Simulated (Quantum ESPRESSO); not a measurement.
# Magnetic state of FeB from several starts

Aim: find out which collinear order of FeB costs least.

Method: PBEsol; plane waves with GBRV 1.5 PBEsol potentials, no spin-orbit coupling, in Quantum ESPRESSO 7.5.

**1. The structure**

The structure is orthorhombic, space group Cmcm (No. 63). The conventional cell has a = 2.905 Å, b = 7.584 Å, c = 2.921 Å, α = 90.00°, β = 90.00°, γ = 90.00°. Nearest to Fe lie 7 B at 2.15 to 2.18 Å. B has 2 B at 1.78 Å and 7 Fe at 2.15 to 2.18 Å nearest. Farther neighbours are not listed.

The cell comes from Materials Project 2023-11-01, a database of computed structures, and need not be the stable phase.

**2. Run 1 (ferro ++)**

The signs are those of the starting moments on the seeded atoms, the atoms that are given a moment.

Contents of pw.in:

```
&CONTROL
  calculation = 'scf'
  prefix = 'pwscf'
  outdir = './tmp'
  pseudo_dir = './pseudo'
  disk_io = 'nowf'
/
&SYSTEM
  ibrav = 0
  nat = 4
  ntyp = 2
  ecutwfc = 40
  ecutrho = 280
  nbnd = 30
  occupations = 'smearing'
  smearing = 'fd'
  degauss = 0.00367493
  nspin = 2
  starting_magnetization(1) = 0.175
  starting_magnetization(2) = 0
/
&ELECTRONS
  conv_thr = 8d-09
  electron_maxstep = 150
  mixing_beta = 0.3
/
ATOMIC_SPECIES
Fe     55.8450 fe_pbesol_v1.5.uspp.F.UPF
B      10.8100 b_pbesol_v1.4.uspp.F.UPF
CELL_PARAMETERS angstrom
   1.4524512200   -3.7918952900    0.0000000000
   1.4524512200    3.7918952900    0.0000000000
   0.0000000000    0.0000000000    2.9207710200
ATOMIC_POSITIONS crystal
Fe      0.8542301400    0.1457698600    0.7500000000
Fe      0.1457698600    0.8542301400    0.2500000000
B       0.5666097400    0.4333902600    0.7500000000
B       0.4333902600    0.5666097400    0.2500000000
K_POINTS automatic
10 10 10 0 0 0
```

Command:

```bash
$ OMP_NUM_THREADS=1 mpirun -n 4 pw.x -nk 4 -in pw.in > pw.out
```

What it wrote:

```text
Program PWSCF v.7.5 starts

     Message from routine setup:
     using ibrav=0 with symmetry is DISCOURAGED, use correct ibrav instead

     K-points division:     npool     =       4
     Subspace diagonalization in iterative solution of the eigenvalue problem:

     G-vector sticks info
     --------------------
     sticks:   dense  smooth     PW     G-vecs:    dense   smooth      PW
     Sum         877     499    183                17209     7381    1619

     Using Slab Decomposition

     bravais-lattice index     =            0
     lattice parameter (alat)  =       7.6733  a.u.
     unit-cell volume          =     217.1111 (a.u.)^3
     number of atoms/cell      =            4
     number of atomic types    =            2
     number of electrons       =        38.00
     number of Kohn-Sham states=           30
     kinetic-energy cutoff     =      40.0000  Ry
     charge density cutoff     =     280.0000  Ry
     scf convergence threshold =      8.0E-09
     mixing beta               =       0.3000
     number of iterations used =            8  plain     mixing
     Exchange-correlation= SLA  PW   PSX  PSC
                           (   1   4  10   8   0   0   0)

     celldm(1)=   7.673332  celldm(2)=   0.000000  celldm(3)=   0.000000
     celldm(4)=   0.000000  celldm(5)=   0.000000  celldm(6)=   0.000000

     crystal axes: (cart. coord. in units of alat)
               a(1) = (   0.357698  -0.933837   0.000000 )
               a(2) = (   0.357698   0.933837   0.000000 )
               a(3) = (   0.000000   0.000000   0.719304 )

     reciprocal axes: (cart. coord. in units 2 pi/alat)
               b(1) = (  1.397827 -0.535425  0.000000 )
               b(2) = (  1.397827  0.535425 -0.000000 )
               b(3) = ( -0.000000  0.000000  1.390233 )

     PseudoPot. # 1 for Fe read from file:
     fe_pbesol_v1.5.uspp.F.UPF
     Pseudo is Ultrasoft + core correction, Zval = 16.0
     Generated by new atomic code, or converted to UPF format
     Using radial grid of  861 points,  6 beta functions with:
                l(1) =   0
                l(2) =   0
                l(3) =   1
                l(4) =   1
                l(5) =   2
                l(6) =   2
     Q(r) pseudized with  8 coefficients,  rinner =    1.000   1.000   1.000
                                                       1.000   1.000

     PseudoPot. # 2 for B  read from file:
     b_pbesol_v1.4.uspp.F.UPF
     Pseudo is Ultrasoft + core correction, Zval =  3.0
     Generated by new atomic code, or converted to UPF format
     Using radial grid of  781 points,  4 beta functions with:
                l(1) =   0
                l(2) =   0
                l(3) =   1
                l(4) =   1
     Q(r) pseudized with  8 coefficients,  rinner =    1.100   1.100   1.100

     atomic species   valence    mass     pseudopotential
     Fe               16.00    55.84500     Fe( 1.00)
     B                 3.00    10.81000     B ( 1.00)

     Starting magnetic structure
     atomic species   magnetization
     Fe              0.175
     B               0.000

      8 Sym. Ops., with inversion, found ( 4 have fractional translation)

   Cartesian axes

     site n.     atom                  positions (alat units)
         1        Fe     tau(   1) = (   0.3576980  -0.6615867   0.5394779  )
         2        Fe     tau(   2) = (   0.3576980   0.6615867   0.1798260  )
         3        B      tau(   3) = (   0.3576980  -0.1244053   0.5394779  )
         4        B      tau(   4) = (   0.3576980   0.1244053   0.1798260  )

     number of k points=   186  Fermi-Dirac smearing, width (Ry)=  0.0037

     Number of k-points >= 100: set verbosity='high' to print them.

     Dense  grid:    17209 G-vectors     FFT dimensions: (  45,  45,  30)

     Smooth grid:     7381 G-vectors     FFT dimensions: (  32,  32,  24)

     Check: negative core charge=   -0.000048
     Generating pointlists ...
     new r_m :   0.2179 (alat units)  1.6724 (a.u.) for type    1
     new r_m :   0.1804 (alat units)  1.3843 (a.u.) for type    2

     Initial potential from superposition of free atoms

     starting charge      35.9994, renormalised to      38.0000
     Starting wfcs are   34 randomized atomic wfcs

     Self-consistent Calculation

     iteration #  1     ecut=    40.00 Ry     beta= 0.30
     Davidson diagonalization with overlap
     ethr =  1.00E-02,  avg # of iterations =  2.7

     total energy              =    -511.51794178 Ry
     estimated scf accuracy    <       6.10423000 Ry

     total magnetization       =     3.66 Bohr mag/cell
     absolute magnetization    =     3.89 Bohr mag/cell

     iteration #  2     ecut=    40.00 Ry     beta= 0.30
     Davidson diagonalization with overlap
     ethr =  1.00E-02,  avg # of iterations =  2.0

     total energy              =    -512.84230516 Ry
     estimated scf accuracy    <       2.53631199 Ry

     total magnetization       =     2.82 Bohr mag/cell
     absolute magnetization    =     3.27 Bohr mag/cell

     iteration #  3     ecut=    40.00 Ry     beta= 0.30
     Davidson diagonalization with overlap
     ethr =  6.67E-03,  avg # of iterations =  1.0

     total energy              =    -513.21811375 Ry
     estimated scf accuracy    <       0.04946145 Ry

     total magnetization       =     3.58 Bohr mag/cell
     absolute magnetization    =     3.94 Bohr mag/cell

     [... further iterations left out ...]

     iteration # 10     ecut=    40.00 Ry     beta= 0.30
     Davidson diagonalization with overlap
     ethr =  5.84E-08,  avg # of iterations =  1.5

     total energy              =    -513.23496122 Ry
     estimated scf accuracy    <       0.00001381 Ry

     total magnetization       =     3.07 Bohr mag/cell
     absolute magnetization    =     3.43 Bohr mag/cell

     iteration # 11     ecut=    40.00 Ry     beta= 0.30
     Davidson diagonalization with overlap
     ethr =  3.63E-08,  avg # of iterations =  1.6

     total energy              =    -513.23496924 Ry
     estimated scf accuracy    <       0.00000019 Ry

     total magnetization       =     3.06 Bohr mag/cell
     absolute magnetization    =     3.41 Bohr mag/cell

     iteration # 12     ecut=    40.00 Ry     beta= 0.30
     Davidson diagonalization with overlap
     ethr =  4.95E-10,  avg # of iterations =  2.5

     total energy              =    -513.23496951 Ry
     estimated scf accuracy    <       0.00000024 Ry

     total magnetization       =     3.05 Bohr mag/cell
     absolute magnetization    =     3.40 Bohr mag/cell

     iteration # 13     ecut=    40.00 Ry     beta= 0.30
     Davidson diagonalization with overlap
     ethr =  4.95E-10,  avg # of iterations =  1.5

     Magnetic moment per site  (integrated on atomic sphere of radius R)
     atom   1 (R=0.218)  charge= 13.7230  magn=  1.5494
     atom   2 (R=0.218)  charge= 13.7230  magn=  1.5494
     atom   3 (R=0.180)  charge=  1.4014  magn= -0.0414
     atom   4 (R=0.180)  charge=  1.4014  magn= -0.0414

     End of self-consistent calculation

     Number of k-points >= 100: set verbosity='high' to print the bands.

     the Fermi energy is    18.0564 ev

!    total energy              =    -513.23496960 Ry
     estimated scf accuracy    <          7.9E-10 Ry
     smearing contrib. (-TS)   =      -0.00172082 Ry
     internal energy E=F+TS    =    -513.23324878 Ry

     The total energy is F=E-TS. E is the sum of the following terms:
     one-electron contribution =    -248.00269628 Ry
     hartree contribution      =     147.48364067 Ry
     xc contribution           =     -63.92444236 Ry
     ewald contribution        =    -348.78975080 Ry

     total magnetization       =     3.05 Bohr mag/cell
     absolute magnetization    =     3.40 Bohr mag/cell

     convergence has been achieved in  13 iterations

=------------------------------------------------------------------------------=
   JOB DONE.
=------------------------------------------------------------------------------=
```

Elapsed: 40 s, on 4 MPI ranks of Arm Neoverse V2, shared host; peak memory 0.43 GiB.

Spin moment in the atom's sphere by atom:

```csv
atom,spin moment in the atom's sphere (μB)
Fe1,1.55
Fe2,1.55
B3,-0.04
B4,-0.04
```

This step gave:

```
smearing term TS       : 0.02341 eV
magnetization          : 3.054 μB
absolute magnetization : 3.404 μB
final state            : ferromagnetic
```

**3. Run 2, typed as antiferro q=(0,0,1/2) +−+−**

This order needs a doubled cell of 8 atoms. The wavevector q is in fractions of the reciprocal vectors of the crystal's primitive cell, as the cells of these inputs are built from it; moments change sign between cells as cos(2π q·R).

Contents of pw.in:

```
&CONTROL
  calculation = 'scf'
  prefix = 'pwscf'
  outdir = './tmp'
  pseudo_dir = './pseudo'
  disk_io = 'nowf'
/
&SYSTEM
  ibrav = 0
  nat = 8
  ntyp = 3
  ecutwfc = 40
  ecutrho = 280
  nbnd = 50
  occupations = 'smearing'
  smearing = 'fd'
  degauss = 0.00367493
  nspin = 2
  starting_magnetization(1) = 0.175
  starting_magnetization(2) = -0.175
  starting_magnetization(3) = 0
/
&ELECTRONS
  conv_thr = 1.6d-08
  electron_maxstep = 150
  mixing_beta = 0.3
/
ATOMIC_SPECIES
Fe1    55.8450 fe_pbesol_v1.5.uspp.F.UPF
Fe2    55.8450 fe_pbesol_v1.5.uspp.F.UPF
B      10.8100 b_pbesol_v1.4.uspp.F.UPF
CELL_PARAMETERS angstrom
   1.4524512200   -3.7918952900    0.0000000000
   1.4524512200    3.7918952900    0.0000000000
   0.0000000000    0.0000000000    5.8415420400
ATOMIC_POSITIONS crystal
Fe1     0.8542301400    0.1457698600    0.3750000000
Fe2     0.8542301400    0.1457698600    0.8750000000
Fe1     0.1457698600    0.8542301400    0.1250000000
Fe2     0.1457698600    0.8542301400    0.6250000000
B       0.5666097400    0.4333902600    0.3750000000
B       0.5666097400    0.4333902600    0.8750000000
B       0.4333902600    0.5666097400    0.1250000000
B       0.4333902600    0.5666097400    0.6250000000
K_POINTS automatic
10 10 5 0 0 0
```

What it wrote:

```text
[banner, memory and clock lines left out]
Program PWSCF v.7.5 starts

     Message from routine setup:
     using ibrav=0 with symmetry is DISCOURAGED, use correct ibrav instead

     bravais-lattice index     =            0
     lattice parameter (alat)  =       7.6733  a.u.
     unit-cell volume          =     434.2222 (a.u.)^3
     number of atoms/cell      =            8
     number of atomic types    =            3
     number of electrons       =        76.00
     number of Kohn-Sham states=           50
     kinetic-energy cutoff     =      40.0000  Ry
     charge density cutoff     =     280.0000  Ry
     scf convergence threshold =      1.6E-08
     mixing beta               =       0.3000
     number of iterations used =            8  plain     mixing
     Exchange-correlation= SLA  PW   PSX  PSC
                           (   1   4  10   8   0   0   0)

     celldm(1)=   7.673332  celldm(2)=   0.000000  celldm(3)=   0.000000
     celldm(4)=   0.000000  celldm(5)=   0.000000  celldm(6)=   0.000000

     crystal axes: (cart. coord. in units of alat)
               a(1) = (   0.357698  -0.933837   0.000000 )
               a(2) = (   0.357698   0.933837   0.000000 )
               a(3) = (   0.000000   0.000000   1.438608 )

     reciprocal axes: (cart. coord. in units 2 pi/alat)
               b(1) = (  1.397827 -0.535425  0.000000 )
               b(2) = (  1.397827  0.535425 -0.000000 )
               b(3) = ( -0.000000  0.000000  0.695116 )

     PseudoPot. # 1 for Fe read from file:
     fe_pbesol_v1.5.uspp.F.UPF
     Pseudo is Ultrasoft + core correction, Zval = 16.0

     PseudoPot. # 2 for Fe read from file:
     fe_pbesol_v1.5.uspp.F.UPF
     Pseudo is Ultrasoft + core correction, Zval = 16.0

     PseudoPot. # 3 for B  read from file:
     b_pbesol_v1.4.uspp.F.UPF
     Pseudo is Ultrasoft + core correction, Zval =  3.0

     atomic species   valence    mass     pseudopotential
     Fe1              16.00    55.84500     Fe( 1.00)
     Fe2              16.00    55.84500     Fe( 1.00)
     B                 3.00    10.81000     B ( 1.00)

     Starting magnetic structure
     atomic species   magnetization
     Fe1             0.175
     Fe2            -0.175
     B               0.000

      4 Sym. Ops., with inversion, found ( 2 have fractional translation)

   Cartesian axes

     site n.     atom                  positions (alat units)
         1        Fe1    tau(   1) = (   0.3576980  -0.6615867   0.5394779  )
         2        Fe2    tau(   2) = (   0.3576980  -0.6615867   1.2587818  )
         3        Fe1    tau(   3) = (   0.3576980   0.6615867   0.1798260  )
         4        Fe2    tau(   4) = (   0.3576980   0.6615867   0.8991299  )
         5        B      tau(   5) = (   0.3576980  -0.1244053   0.5394779  )
         6        B      tau(   6) = (   0.3576980  -0.1244053   1.2587818  )
         7        B      tau(   7) = (   0.3576980   0.1244053   0.1798260  )
         8        B      tau(   8) = (   0.3576980   0.1244053   0.8991299  )

     number of k points=   141  Fermi-Dirac smearing, width (Ry)=  0.0037

     Number of k-points >= 100: set verbosity='high' to print them.

     Dense  grid:    34371 G-vectors     FFT dimensions: (  45,  45,  60)

     Smooth grid:    14803 G-vectors     FFT dimensions: (  32,  32,  48)

     Check: negative core charge=   -0.000048
     Generating pointlists ...
     new r_m :   0.2179 (alat units)  1.6724 (a.u.) for type    1
     new r_m :   0.2179 (alat units)  1.6724 (a.u.) for type    2
     new r_m :   0.1804 (alat units)  1.3843 (a.u.) for type    3

     Initial potential from superposition of free atoms

     starting charge      71.9988, renormalised to      76.0000
     Starting wfcs are   68 randomized atomic wfcs

     Self-consistent Calculation

     iteration #  1     ecut=    40.00 Ry     beta= 0.30
     Davidson diagonalization with overlap
     ethr =  1.00E-02,  avg # of iterations =  2.2

     total energy              =   -1023.06381315 Ry
     estimated scf accuracy    <      12.02105005 Ry

     total magnetization       =     0.00 Bohr mag/cell
     absolute magnetization    =     7.56 Bohr mag/cell

     iteration #  2     ecut=    40.00 Ry     beta= 0.30
     Davidson diagonalization with overlap
     ethr =  1.00E-02,  avg # of iterations =  2.9

     total energy              =   -1025.70108474 Ry
     estimated scf accuracy    <       4.74251807 Ry

     total magnetization       =     0.00 Bohr mag/cell
     absolute magnetization    =     6.24 Bohr mag/cell

     [... further iterations left out ...]

     iteration # 20     ecut=    40.00 Ry     beta= 0.30
     Davidson diagonalization with overlap
     ethr =  1.93E-10,  avg # of iterations =  2.1

     total energy              =   -1026.43330926 Ry
     estimated scf accuracy    <       0.00000008 Ry

     total magnetization       =     0.01 Bohr mag/cell
     absolute magnetization    =     5.07 Bohr mag/cell

     iteration # 21     ecut=    40.00 Ry     beta= 0.30
     Davidson diagonalization with overlap
     ethr =  1.03E-10,  avg # of iterations =  2.6

     Magnetic moment per site  (integrated on atomic sphere of radius R)
     atom   1 (R=0.218)  charge= 13.7303  magn=  1.1516
     atom   2 (R=0.218)  charge= 13.7303  magn= -1.1510
     atom   3 (R=0.218)  charge= 13.7303  magn=  1.1516
     atom   4 (R=0.218)  charge= 13.7303  magn= -1.1510
     atom   5 (R=0.180)  charge=  1.3970  magn= -0.0165
     atom   6 (R=0.180)  charge=  1.3970  magn=  0.0164
     atom   7 (R=0.180)  charge=  1.3970  magn= -0.0165
     atom   8 (R=0.180)  charge=  1.3970  magn=  0.0164

     End of self-consistent calculation

     Number of k-points >= 100: set verbosity='high' to print the bands.

     the Fermi energy is    17.8520 ev

!    total energy              =   -1026.43330941 Ry
     estimated scf accuracy    <          8.1E-09 Ry
     smearing contrib. (-TS)   =      -0.00639639 Ry
     internal energy E=F+TS    =   -1026.42691302 Ry

     The total energy is F=E-TS. E is the sum of the following terms:
     one-electron contribution =    -496.20722527 Ry
     hartree contribution      =     295.11475879 Ry
     xc contribution           =    -127.75494494 Ry
     ewald contribution        =    -697.57950160 Ry

     total magnetization       =     0.00 Bohr mag/cell
     absolute magnetization    =     5.07 Bohr mag/cell

     convergence has been achieved in  21 iterations
```

Run time: 3.3 min. Hardware: 4 MPI ranks; peak memory 0.79 GiB; 13 min of CPU time.

Spin moment in the atom's sphere by atom:

```csv
atom,spin moment in the atom's sphere (μB)
Fe1,1.15
Fe2,-1.15
Fe3,1.15
Fe4,-1.15
B5,-0.02
B6,0.02
B7,-0.02
B8,0.02
```

Read from the output:

- smearing term TS: 0.08703 eV
- magnetization: 0 μB
- absolute magnetization: 5.074 μB
- final state: antiferromagnetic

**4. Start 3: antiferro +−**

Contents of pw.in:

```
&CONTROL
  calculation = 'scf'
  prefix = 'pwscf'
  outdir = './tmp'
  pseudo_dir = './pseudo'
  disk_io = 'nowf'
/
&SYSTEM
  ibrav = 0
  nat = 4
  ntyp = 3
  ecutwfc = 40
  ecutrho = 280
  nbnd = 27
  occupations = 'smearing'
  smearing = 'fd'
  degauss = 0.00367493
  nspin = 2
  starting_magnetization(1) = 0.175
  starting_magnetization(2) = -0.175
  starting_magnetization(3) = 0
/
&ELECTRONS
  conv_thr = 8d-09
  electron_maxstep = 150
  mixing_beta = 0.3
/
ATOMIC_SPECIES
Fe1    55.8450 fe_pbesol_v1.5.uspp.F.UPF
Fe2    55.8450 fe_pbesol_v1.5.uspp.F.UPF
B      10.8100 b_pbesol_v1.4.uspp.F.UPF
CELL_PARAMETERS angstrom
   1.4524512200   -3.7918952900    0.0000000000
   1.4524512200    3.7918952900    0.0000000000
   0.0000000000    0.0000000000    2.9207710200
ATOMIC_POSITIONS crystal
Fe1     0.8542301400    0.1457698600    0.7500000000
Fe2     0.1457698600    0.8542301400    0.2500000000
B       0.5666097400    0.4333902600    0.7500000000
B       0.4333902600    0.5666097400    0.2500000000
K_POINTS automatic
10 10 10 0 0 0
```

What it wrote:

```text
     [... lines left out ...]
Program PWSCF v.7.5 starts
     [... lines left out ...]
     number of atoms/cell      =            4
     [... lines left out ...]
     number of electrons       =        38.00
     number of Kohn-Sham states=           27
     kinetic-energy cutoff     =      40.0000  Ry
     charge density cutoff     =     280.0000  Ry
     scf convergence threshold =      8.0E-09
     [... lines left out ...]
      4 Sym. Ops. (no inversion) found ( 2 have fractional translation)
     [... lines left out ...]
     number of k points=   186  Fermi-Dirac smearing, width (Ry)=  0.0037
     [... lines left out ...]
     iteration # 14     ecut=    40.00 Ry     beta= 0.30
     [... lines left out ...]
     Magnetic moment per site  (integrated on atomic sphere of radius R)
     atom   1 (R=0.218)  charge= 13.7285  magn=  1.2191
     atom   2 (R=0.218)  charge= 13.7285  magn= -1.2192
     atom   3 (R=0.180)  charge=  1.3972  magn=  0.0050
     atom   4 (R=0.180)  charge=  1.3972  magn= -0.0049
     [... lines left out ...]
     the Fermi energy is    17.8038 ev
!    total energy              =    -513.22350224 Ry
     estimated scf accuracy    <          3.3E-09 Ry
     smearing contrib. (-TS)   =      -0.00208135 Ry
     [... lines left out ...]
     total magnetization       =    -0.00 Bohr mag/cell
     absolute magnetization    =     2.67 Bohr mag/cell
     convergence has been achieved in  14 iterations
```

It took 39 s on 4 MPI ranks; peak memory 0.43 GiB.

(Part 1 of 2 ends here.)

[Logs and program files are shortened in this print: banners, set-up blocks, solver, clock and traceback lines can be left out without a mark of their own.]

[Logs are printed without paths, hosts, clocks, repeated set-up lines and the standing remarks that a program may print on its own settings, such as how far it seeks lower states.]

[Hosts, paths, dates, database ids (printed as entryN), source tags and the programs' standing remarks are cut or masked in the printed files.]

[Where a cell is said to come from a database of computed structures, the database is the Materials Project.]
